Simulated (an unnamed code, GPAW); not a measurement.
# Zr2BrCl (model structure) sheet: optical absorption, part 2 of 2

A sheet has no bulk dielectric constant, so the results for Zr2BrCl (model structure) are given per area. The structure is a model built here, which may or may not match a known phase. The cell is first relaxed with the unnamed code.

GPAW 26.7.0; DFT, PBE, plane-wave PAW (GPAW data sets), scalar-relativistic, RPA, optical limit.

So far: The structure; Relaxation.

## 3. Ground state

The self-consistent density comes first; it also tells whether there is a gap, which decides the occupations and the need for a Drude term.

This step: DFT, PBE, plane-wave PAW (GPAW data sets), scalar-relativistic, ground state (GPAW 26.7.0).

The cell differs from the one that the last finished run ended in (c 37.981 → 22.889 Å).

File gs.py:

```python
from ase import Atoms
from ase.dft.bandgap import bandgap
from gpaw import GPAW, PW, FermiDirac

atoms = Atoms(['Zr', 'Zr', 'Br', 'Cl'],
              cell=[[3.491365221122, -0.000000000029, 0.000000000000],
                    [1.745682610586, 3.023610975367, 0.000000000000],
                    [0.000000000000, 0.000000000000, 22.888944000000]],
              scaled_positions=[[0.333333333333, 0.333333333333, 0.547545875800],
                                [0.666666666667, 0.666666666667, 0.444316855800],
                                [0.000000000000, 1.000000000000, 0.630878954500],
                                [0.000000000000, 1.000000000000, 0.369121045500]],
              pbc=[True, True, False])
atoms.calc = GPAW(mode=PW(450), xc='PBE', kpts={'size': (7, 7, 1), 'gamma': True},
                  occupations=FermiDirac(0.05), maxiter=150, txt='gs.txt')
print('energy (eV)', atoms.get_potential_energy())
print('Fermi level (eV)', atoms.calc.get_fermi_level())
print('valence electrons', atoms.calc.get_number_of_electrons())
print('gap (eV)', bandgap(atoms.calc, output=None)[0])
print('direct gap (eV)', bandgap(atoms.calc, direct=True, output=None)[0])
atoms.calc.write('gs.gpw')
```

On the command line:

```console
> OMP_NUM_THREADS=1 python gs.py
```

Numbers of over 12 decimals in the logs are rounded to 6 here.

Log:

```text
__  _  _
 | _ |_)|_||  |
 |__||  | ||/\| - 26.7.0

Versions:
  Python: 3.12.14
  ASE:    3.29.0
  Numpy:  2.5.5
  Scipy:  1.18.1
  Libxc:  7.0.0

Input parameters:
  mode=PW(ecut=450.000000),
  kpts=MonkhorstPack(size=(7, 7, 1), gamma=True),
  maxiter=150,
  occupations=Occupations(name='fermi-dirac', width=0.05, fixmagmom=False),
  xc=XC(name='PBE')

Diagonalizing LCAO Hamiltonian
Converting LCAO to pw mode

         Br

       Zr

            Zr
         Cl

Atoms  # Å, Bohr magnetons
|   | symbol |        x |        y |         z |    initial magnetic moments |
| 0 |     Zr | 1.745683 | 1.007870 | 12.532747 | ( 0.0000,  0.0000,  0.0000) |
| 1 |     Zr | 3.491365 | 2.015741 | 10.169944 | ( 0.0000,  0.0000,  0.0000) |
| 2 |     Br | 1.745683 | 3.023611 | 14.440153 | ( 0.0000,  0.0000,  0.0000) |
| 3 |     Cl | 1.745683 | 3.023611 |  8.448791 | ( 0.0000,  0.0000,  0.0000) |

Unit cell  # Å
| periodic |        x |         y |         z |   lengths |    angles |
|      yes | 3.491365 | -0.000000 |  0.000000 |  3.491365 | 90.000000 |
|      yes | 1.745683 |  3.023611 |  0.000000 |  3.491365 | 90.000000 |
|       no | 0.000000 |  0.000000 | 22.888944 | 22.888944 | 60.000000 |

Number of symmetries: 6
Symmetry operations  # r_c * U_cc + t_c -> r_c
|   | kind |            matrix            |
| 0 |  E   |  1, 0, 0,  0, 1, 0,  0, 0, 1 |
| 1 |  σ   |  1,-1, 0,  0,-1, 0,  0, 0, 1 |
| 2 |  σ   |  0, 1, 0,  1, 0, 0,  0, 0, 1 |
| 3 |  C3  |  0,-1, 0,  1,-1, 0,  0, 0, 1 |
| 4 |  C3  | -1, 1, 0, -1, 0, 0,  0, 0, 1 |
| 5 |  σ   | -1, 0, 0, -1, 1, 0,  0, 0, 1 |

BZ-sampling:
  Number of BZ points: 49
  Number of IBZ points: 8

  Monkhorst-Pack size: [7, 7, 1]
  Monkhorst-Pack shift: [0, 0, 0]

K-points  # in reciprocal-cell coordinates
|   |                                coordinates |     weight |
| 0 | (  0.00000000,   0.00000000,   0.00000000) | 0.02040816 |
| 1 | (  0.14285714,   0.14285714,   0.00000000) | 0.12244898 |
| 2 | (  0.28571429,   0.14285714,   0.00000000) | 0.12244898 |
| 3 | (  0.28571429,   0.28571429,   0.00000000) | 0.12244898 |
| 4 | (  0.42857143,  -0.28571429,   0.00000000) | 0.12244898 |
| 5 | (  0.42857143,  -0.14285714,   0.00000000) | 0.12244898 |
| 6 | (  0.42857143,   0.28571429,   0.00000000) | 0.24489796 |
| 7 | (  0.42857143,   0.42857143,   0.00000000) | 0.12244898 |

Plane wave coefficients: 5286
Cutoff: 450.000000 eV

Spin-components: 1 (collinear spins)
Bands:           27
Projectors:      22
Spin-degeneracy: 2
Datatype:        complex128

Parallelization:
  kpt:    1
  domain: 1
  band:   1

Density:
  Valence electrons: 38.0
  Components: 1
  Grid points: [ 18  18 112]
  Charge: 0.0  # |e|

Potential:
  Grid points: [ 18  18 112]

species:
  Zr:
    name:    Zirconium
    id:
    Z:       40.0
    valence: 12
    core:    28
    charge:  0.0  # [|e|]
    compensation charges:
      type: gauss
      rc: 0.40  # [Å]
      lmax: 2
    cutoffs:
      filter: 2.39  # [Å]
      core: 1.59  # [Å]
    projectors
    | kind |    occ | energy [eV] | rcut [Å] |
    |   4s |  2.000 |     -54.478 |    1.323 |
    |   5s |  2.000 |      -4.438 |    1.323 |
    |   4p |  6.000 |     -32.467 |    1.334 |
    |   5p |  0.000 |      -1.470 |    1.334 |
    |   4d |  2.000 |      -3.600 |    1.244 |
    |    d |        |      23.611 |    1.244 |

    Using partial waves for Zr as LCAO basis

  Br:
    name:    Bromine
    id:
    Z:       35.0
    valence: 7
    core:    28
    charge:  0.0  # [|e|]
    compensation charges:
      type: gauss
      rc: 0.35  # [Å]
      lmax: 2
    cutoffs:
      filter: 1.98  # [Å]
      core: 2.38  # [Å]
    projectors
    | kind |    occ | energy [eV] | rcut [Å] |
    |   4s |  2.000 |     -20.121 |    1.111 |
    |   4p |  5.000 |      -7.861 |    1.111 |
    |    s |        |       7.091 |    1.111 |
    |    p |        |      19.351 |    1.111 |
    |    d |        |       0.000 |    1.111 |

    Using partial waves for Br as LCAO basis

  Cl:
    name:    Chlorine
    id:
    Z:       17.0
    valence: 7
    core:    10
    charge:  0.0  # [|e|]
    compensation charges:
      type: gauss
      rc: 0.25  # [Å]
      lmax: 2
    cutoffs:
      filter: 1.40  # [Å]
      core: 1.49  # [Å]
    projectors
    | kind |    occ | energy [eV] | rcut [Å] |
    |   3s |  2.000 |     -20.689 |    0.794 |
    |   3p |  5.000 |      -8.594 |    0.794 |
    |    s |        |       6.523 |    0.794 |
    |    p |        |      18.617 |    0.794 |
    |    d |        |       0.000 |    0.794 |

    Using partial waves for Cl as LCAO basis

Reference energy: -279244.339595  # eV

eigensolver:
  PPCG
  Converge bands: occupied
  niter=2

density mixing:
  MSR1-Mixer
  Pratt-step length: 0.05
  Maximum mixing coefficient: 0.75
  Old densities: 10
  SVD Regularization: 0.005
  Good broyden scale: 1.0
  Trust region scale: 1.0
  Backstep threshold: 4.0
  History deletion threshold: 6.0
  Fourier metric: weight=20.0, sigma=0.015

occupation numbers:
  Fermi-Dirac:
    width: 0.0500  # eV

poisson solver:
  ecut: 3600.000000  # eV

xc functional:
  name: PBE with 2 nearest neighbor stencil

convergence criteria:
- Maximum [total energy] change in last 3 cyles: 0.0005 eV / valence electron
- Maximum integral of absolute [dens]ity change: 0.0001 electrons / valence electron
- Maximum integral of absolute [eigenst]ate change: 4e-08 eV^2 / valence electron
maximum number of iterations: 150

SCF iterations
|iter     |      energy | eigst |  dens |
|iter:   1||  -24.087071 | +0.09 |       |
|iter:   2||  -23.608677 | -1.34 | -1.18 |
|iter:   3||  -22.902283 | -1.06 | -1.24 |
|iter:   4||  -23.645275 | -0.95 | -1.58 |
|iter:   5||  -22.804977 | -1.42 | -1.29 |
|iter:   6||  -22.808858 | -2.71 | -1.95 |
|iter:   7||  -22.806837c| -3.34 | -2.34 |
|iter:   8||  -22.806854c| -4.55 | -2.99 |
|iter:   9||  -22.806857c| -5.47 | -3.49 |
|iter:  10||  -22.806857c| -6.52 | -4.08c|
|iter:  11||  -22.806858c| -7.26 | -4.48c|
|iter:  12||  -22.806858c| -7.73c| -4.99c|

Converged in 12 steps
Energy contributions relative to reference atoms: (reference = -279244.339595)

Energy contributions:
  Kinetic:          17.599229
  Coulomb:         -20.184529
  Zero:              0.519018
  External:          0.000000
  Xc:              -20.737427
  Entropy:          -0.006296
  Spinorbit:         0.000000
  ----------------------------
  Free energy:     -22.810006
  Extrapolated:    -22.806858

dipole moment: (-13.469165, 23.361382, 0.024992)  # |e|*Ang

Fermi level: 0.748
Eigenvalues  # (at kpt = [0.000, 0.000, 0.000])
| band index |      eig [eV] | occ [0-2] |
|          0 |       -48.917 |     2.000 |
|        ... |               |           |
|         10 |        -5.858 |     2.000 |
|         11 |        -5.425 |     2.000 |
|         12 |        -3.955 |     2.000 |
|         13 |        -3.955 |     2.000 |
|         14 |        -2.703 |     2.000 |
|         15 |        -2.703 |     2.000 |
|         16 |        -1.753 |     2.000 |
|         17 |        -1.015 |     2.000 |
|         18 |         0.920 |     0.062 |
|         19 |         0.920 |     0.062 |
|         20 |         1.417 |     0.000 |
|         21 |         1.512 |     0.000 |
|         22 |         1.512 |     0.000 |
|         23 |         2.398 |     0.000 |
|         24 |         2.398 |     0.000 |
|         25 |         3.564 |     0.000 |
|         26 |         3.855 |     0.000 |

No gap
No difference between direct/indirect transitions
vacuum-level: 4.450  # V

--- standard output ---
energy (eV) -22.806858
Fermi level (eV) 0.747751
valence electrons 38.0
gap (eV) 0.0
direct gap (eV) 0.0
```

Numbers from this step:

```
energy       : -22.81 eV
Fermi energy : 0.7478 eV
electrons    : 38
```

There are states at the Fermi level within the smearing, so the occupations stay smeared and the carriers get a Drude term.

## 4. Bands for the response

The response needs many more empty bands than the density does.

This step: DFT, PBE, plane-wave PAW (GPAW data sets), scalar-relativistic, bands at fixed density (GPAW 26.7.0).

File nscf.py:

```python
from ase.dft.bandgap import bandgap
from gpaw import GPAW, FermiDirac

calc = GPAW('gs.gpw').fixed_density(kpts={'size': (30, 30, 1), 'gamma': True}, nbands=68, convergence={'bands': 62},
                                    occupations=FermiDirac(0.05), txt='nscf.txt')
print('gap (eV)', bandgap(calc, output=None)[0])
print('direct gap (eV)', bandgap(calc, direct=True, output=None)[0])
print('top band over the Fermi level (eV)', min(calc.get_eigenvalues(kpt=k)[61] for k in range(len(calc.get_ibz_k_points()))) - calc.get_fermi_level())
calc.write('full.gpw', mode='all')
```

On the command line:

```console
> OMP_NUM_THREADS=1 python nscf.py
```

Log:

```text
Diagonalizing LCAO Hamiltonian
Converting LCAO to pw mode
convergence criteria:
- Maximum integral of absolute [eigenst]ate change: 4e-08 eV^2 / valence electron
maximum number of iterations: 150

SCF iterations
|iter     |      energy | eigst |  dens |
|iter:   1||             | +3.21 |       |
|iter:   2||             | +2.06 |       |
|iter:   3||             | +1.17 |       |
|iter:   4||             | +0.27 |       |
|iter:   5||             | -0.42 |       |
|iter:   6||             | -1.02 |       |
|iter:   7||             | -1.58 |       |
|iter:   8||             | -2.15 |       |
|iter:   9||             | -2.71 |       |
|iter:  10||             | -3.26 |       |
|iter:  11||             | -3.81 |       |
|iter:  12||             | -4.31 |       |
|iter:  13||             | -4.82 |       |
|iter:  14||             | -5.28 |       |
|iter:  15||             | -5.73 |       |
|iter:  16||             | -6.11 |       |
|iter:  17||             | -6.48 |       |
|iter:  18||             | -6.78 |       |
|iter:  19||             | -7.04 |       |
|iter:  20||             | -7.23 |       |
|iter:  21||             | -7.47c|       |
SCF steps: 21
  __  _  _
 | _ |_)|_||  |
 |__||  | ||/\| - 26.7.0

Versions:
  Python: 3.12.14
  ASE:    3.29.0
  Numpy:  2.5.5
  Scipy:  1.18.1
  Libxc:  7.0.0

Input parameters:
  mode=PW(ecut=450.000000),
  convergence={'bands': 62},
  gpts=array([ 18,  18, 112]),
  kpts=MonkhorstPack(size=(30, 30, 1), gamma=True),
  maxiter=150,
  nbands=68,
  occupations=Occupations(name='fermi-dirac', width=0.05, fixmagmom=False),
  parallel={},
  xc=XC(name='PBE')

--- standard output ---
gap (eV) 0.0
direct gap (eV) 0.0
top band over the Fermi level (eV) 15.663642
```

## 5. Dielectric function, RPA

Transitions between filled and empty bands, summed over the zone, give the optical response, so mesh, band count and broadening shape it.

The induced potential is part of this response.

This step: DFT, PBE, plane-wave PAW (GPAW data sets), scalar-relativistic, RPA, optical limit (GPAW 26.7.0).

File df.py:

```python
from gpaw.response.df import DielectricFunction

df = DielectricFunction('full.gpw', frequencies={'type': 'nonlinear', 'domega0': 0.03, 'omega2': 8},
                        ecut=30,
                        eta=0.1,
                        nbands=62,
                        truncation='2D',
                        rate=0.03,
                        txt='df.txt')
for direction in ['x', 'z']:
    df.get_polarizability(xc='RPA', direction=direction, filename=f'df_{direction}.csv')
```

On the command line:

```console
> OMP_NUM_THREADS=1 python df.py
```

Log:

```text
Using integrator: PointIntegrator
NonLinearFrequencyDescriptor(from 0.000 to 69.002 eV, 504 points)
Nonperiodic BCs:  [False False  True]
Using integrator: PointIntegrator
NonLinearFrequencyDescriptor(from 0.000 to 69.002 eV, 504 points)
Nonperiodic BCs:  [False False  True]
Using integrator: PointIntegrator

Calculating chi0 body with:
    Ground state adapter containing:
    Number of spins: 1
    Number of kpoints: 900
    Number of irreducible kpoints: 91
    Number of completely occupied states: 18
    Number of partially occupied states: 21

    Linear response parametrization:
    q_c: [0.0, 0.0, 0.0]
    Number of frequency points: 504
    Planewave cutoff: 30.0
    Number of bands: 62
    Number of planewaves: 99
    Broadening (eta): 0.1

Integrating chi0 body.

Symmetries of q_c:
    Direct symmetries (Uq -> q): 6
    Indirect symmetries (TUq -> q): 6
In total 12 allowed symmetries.

91 groups of equivalent kpoints. 89.888889% reduction.

Integral kind: spectral function

Calculating chi0 optical extensions with:
    Ground state adapter containing:
    Number of spins: 1
    Number of kpoints: 900
    Number of irreducible kpoints: 91
    Number of completely occupied states: 18
    Number of partially occupied states: 21

    Linear response parametrization:
    Number of frequency points: 504
    Planewave cutoff: 30.0
    Number of bands: 62
    Number of planewaves: 99
    Broadening (eta): 0.1
Integrating chi0 head and wings.

Symmetries of q_c:
    Direct symmetries (Uq -> q): 6
    Indirect symmetries (TUq -> q): 6
In total 12 allowed symmetries.

91 groups of equivalent kpoints. 89.888889% reduction.

Integral kind: spectral function wings

Calculating drude chi0 with:
    Number of frequency points:504
    Plasma frequency decay rate: 0.03 eV

    Ground state adapter containing:
    Number of spins: 1
    Number of kpoints: 900
    Number of irreducible kpoints: 91
    Number of completely occupied states: 18
    Number of partially occupied states: 21

Symmetries of q_c:
    Direct symmetries (Uq -> q): 6
    Indirect symmetries (TUq -> q): 6
In total 12 allowed symmetries.

91 groups of equivalent kpoints. 89.888889% reduction.

Integral kind: intraband
Plasma frequency:
[[0.7+0.j 0. +0.j 0. -0.j]
 [0. +0.j 0.7+0.j 0. +0.j]
 [0. -0.j 0. +0.j 0. +0.j]]
```

This step gave:

| Quantity | Value |
| --- | --- |
| strongest absorbance peak | 2.886 eV |
| peak absorbance | 17.06 % |

Absorbance of the free sheet, E ∥ x against photon energy; read off at these points:

```
photon energy (eV)  absorbance of the free sheet, E ∥ x (%)
              0.50                                     2.57
              1.00                                     3.29
              1.50                                     4.77
              2.00                                     5.82
              2.50                                     10.4
              2.90                                     17.0
              3.00                                     15.7
              3.50                                     7.53
              4.00                                     7.56
              4.50                                     12.6
              5.00                                     11.0
              5.27                                     13.6
              5.50                                     12.9
              6.00                                     10.7
              6.18                                     12.0
              6.50                                     11.5
              7.00                                     10.2
              7.50                                     8.35
              8.00                                     9.66
              8.50                                     9.35
              9.00                                     12.3
              9.50                                     10.9
             10.00                                     10.7
             10.50                                     11.0
             11.00                                     10.4
             11.50                                     10.7
             12.00                                     9.54
             12.50                                     8.45
             13.00                                     8.30
             13.50                                     8.98
             14.00                                     9.58
             14.50                                     9.60
             15.00                                     7.94
             15.50                                     7.57
```

The Im polarisability per area by photon energy; read off at these points:

```
photon energy (eV)  E ∥ x (Å)  E ∥ z (Å)
              0.50       8.29     8.8e-4
              1.00       5.34    0.00172
              1.50       5.25    0.00377
              2.00       4.86    0.00403
              2.50       7.36    0.00682
              2.82       11.5    0.00928
              3.00       9.85     0.0112
              3.50       3.66     0.0170
              4.00       3.22     0.0173
              4.50       5.07     0.0234
              5.00       3.88     0.0257
              5.27       4.72     0.0400
              5.50       4.26     0.0467
              6.00       3.13     0.0509
              6.50       3.15     0.0597
              7.00       2.55     0.0516
              7.50       1.91     0.0485
              8.00       2.10     0.0643
              8.50       1.91     0.0867
              9.00       2.45      0.129
              9.50       2.02      0.214
             10.00       1.90      0.207
             10.50       1.85      0.234
             11.00       1.66      0.189
             11.50       1.64      0.167
             12.00       1.39      0.178
             12.50       1.16      0.255
             13.00       1.10      0.376
             13.50       1.15      0.356
             14.00       1.19      0.439
             14.50       1.16      0.523
             15.00      0.906      0.606
             15.50      0.832      0.607
```

The Re polarisability per area by photon energy:

```
photon energy (eV)  E ∥ x (Å)  E ∥ z (Å)
               0.5       5.90      0.559
               1.0       5.91      0.562
               1.5       5.73      0.563
               2.0       5.70      0.568
               2.5       6.21      0.575
               3.0      -1.87      0.582
               3.5     -0.363      0.583
               4.0       1.53      0.590
               4.5       1.06      0.606
               5.0      0.504      0.618
               5.5     -0.710      0.621
               6.0    -0.0473      0.625
               6.5     -0.510      0.627
               7.0     -0.959      0.635
               7.5     -0.480      0.663
               8.0     -0.321      0.691
               8.5     -0.185      0.729
               9.0     -0.295      0.751
               9.5     -0.521      0.751
              10.0     -0.602      0.712
              10.5     -0.579      0.709
              11.0     -0.793      0.685
              11.5     -0.743      0.725
              12.0     -0.880      0.792
              12.5     -0.809      0.871
              13.0     -0.584      0.912
              13.5     -0.589      0.839
              14.0     -0.689      0.904
              14.5     -0.845      0.894
              15.0     -0.782      0.822
              15.5     -0.765      0.847
```

The most distinct maxima of the Im polarisability per area (E ∥ x) lie at 2.82 and 4.52 eV, the highest at 2.82 eV.

## 6. What came out

```json
{
 "strongest absorbance peak": "2.89 eV",
 "peak absorbance": "17.1 %"
}
```

At this level (PBE, RPA) the Zr2BrCl sheet is metallic or nearly so and absorbs 8.0 % of green light at normal incidence. In the base run the highest peak of the absorbance, the carriers’ rise at the lowest energies apart, is 17.1 % of normally incident light, at 2.89 eV (E ∥ x, up to 16 eV). The carriers' damping of 0.03 eV is typed, not computed; it shapes the response at the lowest energies. The run has no spin polarisation; magnetic order or correlation, untested here, could change the spectrum. The sum runs over mesh points, so small or evenly spaced maxima can still be ripples of the mesh. The curves end at 16 eV, about where the summed bands run out. GPAW gives the polarisability directly, with the Coulomb interaction cut off across the sheet. In this version of GPAW the matrix elements of the optical limit are incomplete, which can lower ε − 1 by up to a tenth where first-row anions or d states rule, and shift it by more in d metals. GPAW's carrier term has the form −ωp²/(ω + i·rate)², which damps like twice the rate and fails at low energy, so the curves leave the lowest energies out.

[Machine, clock and banner lines and Python warnings are left out of the logs.]

[Logs are printed without paths, hosts, clocks, repeated set-up lines and the standing remarks that a program may print on its own settings, such as how far it seeks lower states.]

[Hosts, paths, dates, database ids (printed as entryN), source tags and the programs' standing remarks are cut or masked in the printed files.]
